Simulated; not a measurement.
**Charge state −1 of Al_H in AlH3 (Fd-3m)**

Wanted: the geometry of Al_H at charge −1 in AlH3 (Fd-3m), and the states that it brings. We take a cell of 128 host atoms with 1 H taken out and 1 Al put in.

Method: plane-wave PAW DFT, LDA, r2SCAN and PBEsol; relaxation and single points of a defect supercell at fixed charge in a uniform background.

Report form: the programs' logs are mostly left out.

**1. The starting structure**

The cell holds 128 atoms: 33 Al and 95 H. Cell: a = 12.656 Å, b = 12.656 Å, c = 12.656 Å, α = 60.0°, β = 60.0°, γ = 60.0°. It derives from AlH3 (space group Fd-3m). Nearest the centre at fractional (0.349, 0.349, 0.651): Al22 at 0.00 Å, Al19 at 1.71 Å, Al20 at 1.71 Å, H13 at 2.33 Å, H15 at 2.33 Å, H32 at 2.33 Å, H30 at 2.33 Å, H25 at 2.50 Å. The cell carries charge −1.

Known beforehand: the electronic dielectric constant, 3.71, and the static one, 7.72, computed on the host (DFPT, LDA).

The cell's shortest repeat is 12.7 Å.

Spin is on, and the cell's moment is fixed at 1 μB.

**2. Relaxation, LDA**

Random displacements of about 0.03 Å break the site symmetry at the start, so that the relaxation can reach a distorted minimum if there is one. Forces are taken at the zone centre alone. The cell holds 1 electron more than the neutral one, with a uniform background that keeps it neutral on the whole. The electron count is odd, so at least one spin is unpaired; this run locks the moment at 1 μB.

Contents of qm1_M1.relax/input.yaml:

```yaml
crystal:
  lattice:
    - [0.0, 4.47456488, 4.47456488]
    - [4.47456488, 0.0, 4.47456488]
    - [4.47456488, 4.47456488, 0.0]
  atoms:
    - { symbol: Al, position: [0.125, 0.625, 0.625] }
    - { symbol: Al, position: [0.625, 0.125, 0.625] }
    - { symbol: Al, position: [0.625, 0.625, 0.125] }
    - { symbol: Al, position: [0.625, 0.625, 0.625] }
    - { symbol: H, position: [0.30253662, 0.30253662, 0.69746338] }
    - { symbol: H, position: [0.69746338, 0.69746338, 0.30253662] }
    - { symbol: H, position: [0.30253662, 0.69746338, 0.30253662] }
    - { symbol: H, position: [0.69746338, 0.30253662, 0.69746338] }
    - { symbol: H, position: [0.69746338, 0.30253662, 0.30253662] }
    - { symbol: H, position: [0.30253662, 0.69746338, 0.69746338] }
    - { symbol: H, position: [0.94746338, 0.94746338, 0.55253662] }
    - { symbol: H, position: [0.55253662, 0.55253662, 0.94746338] }
    - { symbol: H, position: [0.94746338, 0.55253662, 0.94746338] }
    - { symbol: H, position: [0.55253662, 0.94746338, 0.55253662] }
    - { symbol: H, position: [0.55253662, 0.94746338, 0.94746338] }
    - { symbol: H, position: [0.94746338, 0.55253662, 0.55253662] }
  supercell: [2, 2, 2]
  defects: [{ substitution: { at: 21, symbol: Al } }]
total_charge: -1
basis:
  ecutwfc: 420
  xc_grid: 2
hamiltonian:
  xc: lda
kpoints:
  mp_grid: { grid: [1, 1, 1] }
magnetization:
  spin_polarized: true
  initial_magnetization: 1
  spin_locking: { lock_magnetization: hard }
scf:
  occupations: { method: fixed }
  max_iter: 60
output:
  forces: true
  charged_corrections: { epsilon: 3.71, static_epsilon: 7.72 }
relax:
  f_tol: 0.02
  max_steps: 80
  random_displacement: { amplitude: 0.03, seed: 448 }
checkpoint:
  write: "../qm1_M1.relax.run"
  compress: false
  write_wavefunctions: true
  write_every: 100000
```

Command:

```bash
> dft run input.yaml --threads 4 --pin off --max-ram 6594MiB --backend cpu --events-out ev --progress --plain --runs-dir out
```

Wall time 2.7 min (4 threads of Arm Neoverse V2, shared host); peak memory 2 GiB; 11 min of CPU time.

Relaxation path:

```
step  energy less that of the first step (eV)  largest force component (eV/Å)
   1                                   0.0000                         16.3719
   2                                  -7.4828                          8.1736
   3                                  -9.8787                          4.3793
   4                                 -10.9727                          4.1091
   5                                 -11.7948                          2.5430
   6                                 -12.3285                          1.3196
   7                                 -12.7259                          0.5989
   8                                 -13.0307                          0.3817
   9                                 -13.2419                          0.1307
  10                                 -13.2874                          0.1100
  11                                 -13.2976                          0.0231
  12                                 -13.2989                          0.0559
  13                                 -13.3031                          0.0489
  14                                 -13.2910                          0.1787
  15                                 -13.3122                          0.0462
  16                                 -13.3170                          0.0672
  17                                 -13.3163                          0.0720
  18                                 -13.3184                          0.0103
```

Relaxation steps 14, 17 were tried and not accepted.

The atoms that moved most (Å, from the sites as typed, ahead of the random displacement, the mean shift of all atoms taken out):

```
atom      dx      dy      dz  length
Al22   0.200   0.199   1.595   1.619
 H30  -0.265  -0.074   0.188   0.333
 H32  -0.075  -0.264   0.187   0.332
Al20  -0.126  -0.123  -0.138   0.224
Al19   0.146   0.147   0.022   0.208
 H24   0.003   0.090  -0.124   0.153
 H26   0.088   0.002  -0.122   0.150
 H12   0.078   0.080   0.090   0.144
```

The largest force component ends at 0.0103 eV/Å, within the tolerance of 0.02 eV/Å. The energy fell by 13.32 eV, counted from the randomly displaced start.

Neighbours of Al22 at the end:

```
atom  distance (Å)
 H30         2.014
 H32         2.017
Al20         2.633
 H15         2.670
 H13         2.671
Al19         2.772
 H57         2.788
 H87         2.789
```

**3. Levels and charges at this geometry**

This run also reports how far each state near the gap is spread, and the spin density at the nuclei.

Contents of qm1_M1.point/input.yaml:

```yaml
crystal:
  checkpoint: "../qm1_M1.relax.run"
  host: checkpoint
total_charge: -1
basis:
  ecutwfc: 420
  xc_grid: 2
hamiltonian:
  xc: lda
kpoints:
  mp_grid: { grid: [1, 1, 1] }
magnetization:
  spin_polarized: true
  initial_magnetization: 1
  spin_locking: { lock_magnetization: hard }
scf:
  occupations: { method: fermi_dirac, width: 0.01 }
  max_iter: 60
output:
  forces: true
  eigenvalues: true
  charged_corrections:
    epsilon: 3.71
    static_epsilon: 7.72
    defect_position: [0.347455, 0.347455, 0.652545]
  eigenstates: { localisation: true }
  populations: true
  efg: {}
checkpoint:
  write: "../qm1_M1.point.run"
  compress: false
  write_wavefunctions: false
  write_every: 100000
```

Elapsed: 34 s, on 4 threads; peak memory 2.2 GiB.

States next to the filling edge at the first k-point, on the run's own zero (eigenstates.tsv). The participation number counts the atoms that a state is spread over, of 128; bands count from 0.

```
spin  band  energy (eV)  occupation  participation  largest share on  share
down    91       -1.238        1.00           31.3                H6   0.12
down    92       -1.221        1.00           42.1               H12   0.10
down    93       -0.542        1.00           21.1              Al22   0.18
down    94        0.052        1.00           74.5              H126   0.02
down    95        0.207        1.00           21.4              Al22   0.19
down    96        0.875        1.00           12.9              Al22   0.20
down    97        2.752        0.00           67.5              Al22   0.05
down    98        2.828        0.00           72.0              Al22   0.06
down    99        2.876        0.00           72.1              Al99   0.05
down   100        2.894        0.00           68.4              Al17   0.03
down   101        2.914        0.00           75.3             Al100   0.05
  up    92       -1.234        1.00           45.3               H12   0.09
  up    93       -0.576        1.00           19.9              Al22   0.19
  up    94        0.041        1.00           74.5              H126   0.02
  up    95        0.177        1.00           22.5              Al22   0.18
  up    96        0.846        1.00           13.2              Al22   0.19
  up    97        2.670        1.00           62.5              Al22   0.05
  up    98        2.794        0.00           71.0              Al22   0.06
  up    99        2.858        0.00           71.9              Al99   0.05
  up   100        2.886        0.00           69.1              Al17   0.03
  up   101        2.890        0.00           75.1             Al100   0.04
  up   102        2.917        0.00           67.2              Al49   0.03
```

Under LDA at the zone centre alone, the highest filled state is spin up, spread over 63 of 128 atoms, and the lowest empty one, 0.08 eV above it, is spin down, spread over 67 of 128 atoms.

Valence electrons by atom (Löwdin), nearest atoms first, with the excess over far atoms of the same element, which can also hold differences between inequivalent host sites (the log counts sites from 0):

```
atom  distance from the centre (Å)  electrons  excess
Al19                          1.51      2.577   0.211
Al20                          1.61      2.550   0.184
Al22                          1.62      2.845   0.479
 H30                          2.12      1.159  -0.035
 H32                          2.12      1.159  -0.035
 H15                          2.26      1.180  -0.014
 H13                          2.26      1.180  -0.014
 H23                          2.54      1.183  -0.011
```

The atoms' spheres hold 0.24 of the 1 μB, none over 0.02 μB.

Contact couplings A = (2/3) μ0 ge μB gN μN ρs / (2S h), for each element's most abundant magnetic isotope:

```
 atom  isotope  distance from the centre (Å)  contact spin density (e/Å³)  A (MHz)
  Al3     27Al                          4.77                         2.93    506.2
  Al4     27Al                          4.73                         1.76    303.2
Al115     27Al                          6.56                         1.59    274.9
Al116     27Al                          6.56                         1.30    224.1
 Al81     27Al                          3.83                        0.974    168.2
 Al50     27Al                          3.83                        0.966    166.9
 Al34     27Al                          3.81                        0.743    128.3
 Al65     27Al                          3.81                        0.737    127.3
 Al82     27Al                          5.90                        0.721    124.5
 Al49     27Al                          5.90                        0.720    124.4
```

**4. Single point, r2SCAN**

r2SCAN on the same structure is run to see how far the result rests on the functional, though not on the errors that semilocal functionals share. This run also reports how far each state near the gap is spread, and the spin density at the nuclei.

qm1_M1.r2scan/input.yaml, as its differences from qm1_M1.point/input.yaml of step 3:

```diff
@@ -5,6 +5,6 @@
 basis:
-  ecutwfc: 420
+  ecutwfc: 500
   xc_grid: 2
 hamiltonian:
-  xc: lda
+  xc: r2scan
 kpoints:
@@ -29,3 +29,3 @@
 checkpoint:
-  write: "../qm1_M1.point.run"
+  write: "../qm1_M1.r2scan.run"
   compress: false
```

Elapsed: 90 s, on 4 threads; peak memory 3.4 GiB; 5.8 min of CPU time.

Under r2SCAN at the zone centre alone the largest force component on this structure is 0.17 eV/Å, so it isn't at rest in these settings.

Under r2SCAN at the zone centre alone, the highest filled state is spin up, spread over 52 of 128 atoms, and the lowest empty one, 0.23 eV above it, is spin up, spread over 62 of 128 atoms.

The atoms' spheres hold 0.19 of the 1 μB, none over 0.02 μB.

Contact couplings A = (2/3) μ0 ge μB gN μN ρs / (2S h), for each element's most abundant magnetic isotope:

```
 atom  isotope  distance from the centre (Å)  contact spin density (e/Å³)  A (MHz)
  Al3     27Al                          4.77                         3.02    521.2
  Al4     27Al                          4.73                         1.76    304.7
Al115     27Al                          6.56                         1.31    225.9
 Al81     27Al                          3.83                         1.22    211.3
 Al50     27Al                          3.83                         1.21    208.7
```

**5. Single point, PBEsol**

PBEsol on the same structure is run to see how far the result rests on the functional, though not on the errors that semilocal functionals share.

qm1_M1.pbesol/input.yaml, as its differences from qm1_M1.r2scan/input.yaml of step 4:

```diff
@@ -5,6 +5,6 @@
 basis:
-  ecutwfc: 500
+  ecutwfc: 420
   xc_grid: 2
 hamiltonian:
-  xc: r2scan
+  xc: pbesol
 kpoints:
@@ -25,7 +25,5 @@
     defect_position: [0.347455, 0.347455, 0.652545]
-  eigenstates: { localisation: true }
-  populations: true
-  efg: {}
 checkpoint:
-  write: "../qm1_M1.r2scan.run"
+  read: "../qm1_M1.relax.run"
+  write: "../qm1_M1.pbesol.run"
   compress: false
```

Wall time 19 s (4 threads); peak memory 2.3 GiB.

Under PBEsol at the zone centre alone the largest force component on this structure is 0.10 eV/Å. Filled and empty levels lie 0.13 eV apart, against 0.08 eV under LDA at the same k-points.

The atoms' spheres hold 0.21 of the 1 μB, none over 0.02 μB.

**6. One more run at this charge**

The first relaxation is repeated from another random start, with a change in its input.

Contents of qm1_M1.try0/input.yaml:

```yaml
crystal:
  lattice:
    - [0.0, 4.47456488, 4.47456488]
    - [4.47456488, 0.0, 4.47456488]
    - [4.47456488, 4.47456488, 0.0]
  atoms:
    - { symbol: Al, position: [0.125, 0.625, 0.625] }
    - { symbol: Al, position: [0.625, 0.125, 0.625] }
    - { symbol: Al, position: [0.625, 0.625, 0.125] }
    - { symbol: Al, position: [0.625, 0.625, 0.625] }
    - { symbol: H, position: [0.30253662, 0.30253662, 0.69746338] }
    - { symbol: H, position: [0.69746338, 0.69746338, 0.30253662] }
    - { symbol: H, position: [0.30253662, 0.69746338, 0.30253662] }
    - { symbol: H, position: [0.69746338, 0.30253662, 0.69746338] }
    - { symbol: H, position: [0.69746338, 0.30253662, 0.30253662] }
    - { symbol: H, position: [0.30253662, 0.69746338, 0.69746338] }
    - { symbol: H, position: [0.94746338, 0.94746338, 0.55253662] }
    - { symbol: H, position: [0.55253662, 0.55253662, 0.94746338] }
    - { symbol: H, position: [0.94746338, 0.55253662, 0.94746338] }
    - { symbol: H, position: [0.55253662, 0.94746338, 0.55253662] }
    - { symbol: H, position: [0.55253662, 0.94746338, 0.94746338] }
    - { symbol: H, position: [0.94746338, 0.55253662, 0.55253662] }
  supercell: [2, 2, 2]
  defects: [{ substitution: { at: 21, symbol: Al } }]
total_charge: -1
basis:
  ecutwfc: 420
  xc_grid: 2
hamiltonian:
  xc: lda
kpoints:
  mp_grid: { grid: [1, 1, 1] }
magnetization:
  spin_polarized: true
  initial_magnetization: 1
  spin_locking: { lock_magnetization: hard }
scf:
  occupations: { method: fixed }
  max_iter: 60
output:
  forces: true
  charged_corrections:
    epsilon: 3.71
    static_epsilon: 7.72
    defect_position: [0.347455, 0.347455, 0.652545]
relax:
  f_tol: 0.05
  max_steps: 40
  random_displacement: { amplitude: 0.03, seed: 547 }
```

It took 2.6 min on 4 threads; peak memory 1.9 GiB; 10 min of CPU time.

The run converged with other settings, drawn as a test and not checked for convergence; the results below rest on the first set.

What was changed: loose forces.

Its energy stands 0.013 eV above that of the sound run.

**7. Another attempt**

The same state is set up once more, with less care.

Contents of qm1_M1.try1/input.yaml:

```yaml
crystal:
  lattice:
    - [0.0, 8.94912976, 8.94912976]
    - [8.94912976, 0.0, 8.94912976]
    - [8.94912976, 8.94912976, 0.0]
  atoms:
    - { symbol: Al, position: [0.06397786, 0.31226132, 0.31108746] }
    - { symbol: Al, position: [0.31228621, 0.06396443, 0.311072] }
[... 9 atom lines left out ...]
    - { symbol: H, position: [0.28124133, 0.28103903, 0.47776481] }
    - { symbol: H, position: [0.47579922, 0.27747566, 0.48060394] }
[... 1 atom line left out ...]
    - { symbol: H, position: [0.27765375, 0.47563008, 0.4805528] }
[... 3 atom lines left out ...]
    - { symbol: Al, position: [0.31362406, 0.31345835, 0.57786716] }
    - { symbol: Al, position: [0.30476185, 0.30446471, 0.80654799] }
[... 1 atom line left out ...]
    - { symbol: Al, position: [0.43760671, 0.4377065, 0.58470393] }
    - { symbol: H, position: [0.14676067, 0.34714555, 0.65618849] }
    - { symbol: H, position: [0.346552, 0.13928805, 0.86103944] }
    - { symbol: H, position: [0.34717945, 0.14660365, 0.65617579] }
    - { symbol: H, position: [0.13955179, 0.34652611, 0.86080499] }
[... 3 atom lines left out ...]
    - { symbol: H, position: [0.29733836, 0.47331779, 0.74709237] }
[... 1 atom line left out ...]
    - { symbol: H, position: [0.47349516, 0.29702236, 0.74713894] }
[... 95 atom lines left out ...]
    - { symbol: H, position: [0.97146992, 0.77584061, 0.776807] }
  host:
    repeats: [2, 2, 2]
    atoms:
      - { symbol: Al, position: [0.125, 0.625, 0.625] }
      - { symbol: Al, position: [0.625, 0.125, 0.625] }
      # ... 14 more atoms of the perfect host
total_charge: -1
basis:
  ecutwfc: 420
  xc_grid: 2
hamiltonian:
  xc: lda
  hubbard: { sites: [{ species: Al, l: p, u_eff: 40.0 }] }
kpoints:
  mp_grid: { grid: [1, 1, 1] }
magnetization:
  spin_polarized: true
  initial_magnetization: 1
  spin_locking: { lock_magnetization: hard }
scf:
  occupations: { method: fixed }
  max_iter: 50
output:
  forces: true
  eigenvalues: true
  charged_corrections:
    epsilon: 3.71
    static_epsilon: 7.72
    defect_position: [0.347455, 0.347455, 0.652545]
```

Run time: 31 s. Hardware: 4 threads; peak memory 2.1 GiB.

The run finished. A setting was moved off its sound value on purpose, so it serves as a test and not as the result.

The fault put into the input: an enormous or negative U.

What was changed: hamiltonian.hubbard = {"sites": [{"species": "Al", "l": "p", "u_eff": 40.0}]}.

From the caveats of place-levels on the LDA run of this state at the zone centre alone, each cut to its opening words:

- charge −1 (1 μB): how wide its charge is, is not read beside other atoms or cores, and a band state would take no correction
- charge −1 (1 μB): its only k-point is the zone centre, where a defect's energies can be off by tenths of an eV or more
- charge −1 (1 μB): its alignment with the host at atomic sites is doubtful: the mean over the far sites moves by +0.1313 eV from their farther parts to their nearer, more than [...]

**8. Results**

| Item | Value |
| --- | --- |
| charge | −1 |
| total moment | 1.00 μB, locked in the input |
| energy gained in the first finished relaxation of this state as set up | 13.32 eV, from the randomly displaced start |
| largest displacement from the ideal sites (LDA) | 1.62 Å |
| neighbours of Al22 (LDA) | H 2.01, H 2.02, Al 2.63, H 2.67, H 2.67, Al 2.77, H 2.79, H 2.79 Å |
| move of Al22 off its site | 1.62 Å |
| highest filled state at the first k-point (LDA, zone centre alone) | spin up, spread over 63 of 128 atoms |
| lowest empty state at the first k-point (LDA, zone centre alone) | 0.08 eV above it, spin down, spread over 67 of 128 atoms |
| highest filled state at the first k-point (r2SCAN, zone centre alone) | spin up, spread over 52 of 128 atoms |
| lowest empty state at the first k-point (r2SCAN, zone centre alone) | 0.23 eV above it, spin up, spread over 62 of 128 atoms |

In words: At charge −1 the cell relaxes by 13.32 eV from its start (a figure that depends in part on that start) in its first finished relaxation; after the last one (LDA) atoms stand up to 1.62 Å from the ideal sites; at the first k-point (LDA, zone centre alone) the highest filled state is spread over 63 of 128 atoms and the lowest empty one lies 0.08 eV above it. place-levels (LDA) holds charge −1 at 1 μB, and puts (0/−1) at 2.72 eV and (−1/−2) at 2.90 eV (with band filling) above the valence top, with a gap of 2.85 eV. The energy fell by 13.318 eV from the randomly displaced start; against the sites as typed, Al22 ends farthest off, by 1.62 Å, once the mean shift is taken out. Al22 ends 1.62 Å from where it was put, so the defect's name tells the start alone. Under LDA the spin or a carrier reads as spread out; as far as it is, those hyperfine couplings shrink as the cell grows and aren't those of a centre alone. Under r2SCAN at the zone centre alone the largest force component on this structure is 0.17 eV/Å, so it isn't at rest in these settings. Under r2SCAN the spin or a carrier reads as spread out; as far as it is, those hyperfine couplings shrink as the cell grows and aren't those of a centre alone. Keep in mind (LDA results): sampling at the zone centre alone can move energies of charged and open-shell states by tenths of an eV or more in cells of this size; LDA makes the gap too small and tends to spread out bound carriers.

[Logs are printed without paths, hosts, clocks, repeated set-up lines and the standing remarks that a program may print on its own settings, such as how far it seeks lower states.]

[Hosts, paths, dates, database ids (printed as entryN), source tags and the programs' standing remarks are cut or masked in the printed files.]

[A defect's name tells the site on which it was built; relaxed atoms can leave that site.]

[For some hosts the program warned that the k-mesh of the response run may be too coarse for force constants and the static dielectric constant; such warnings are not shown here.]
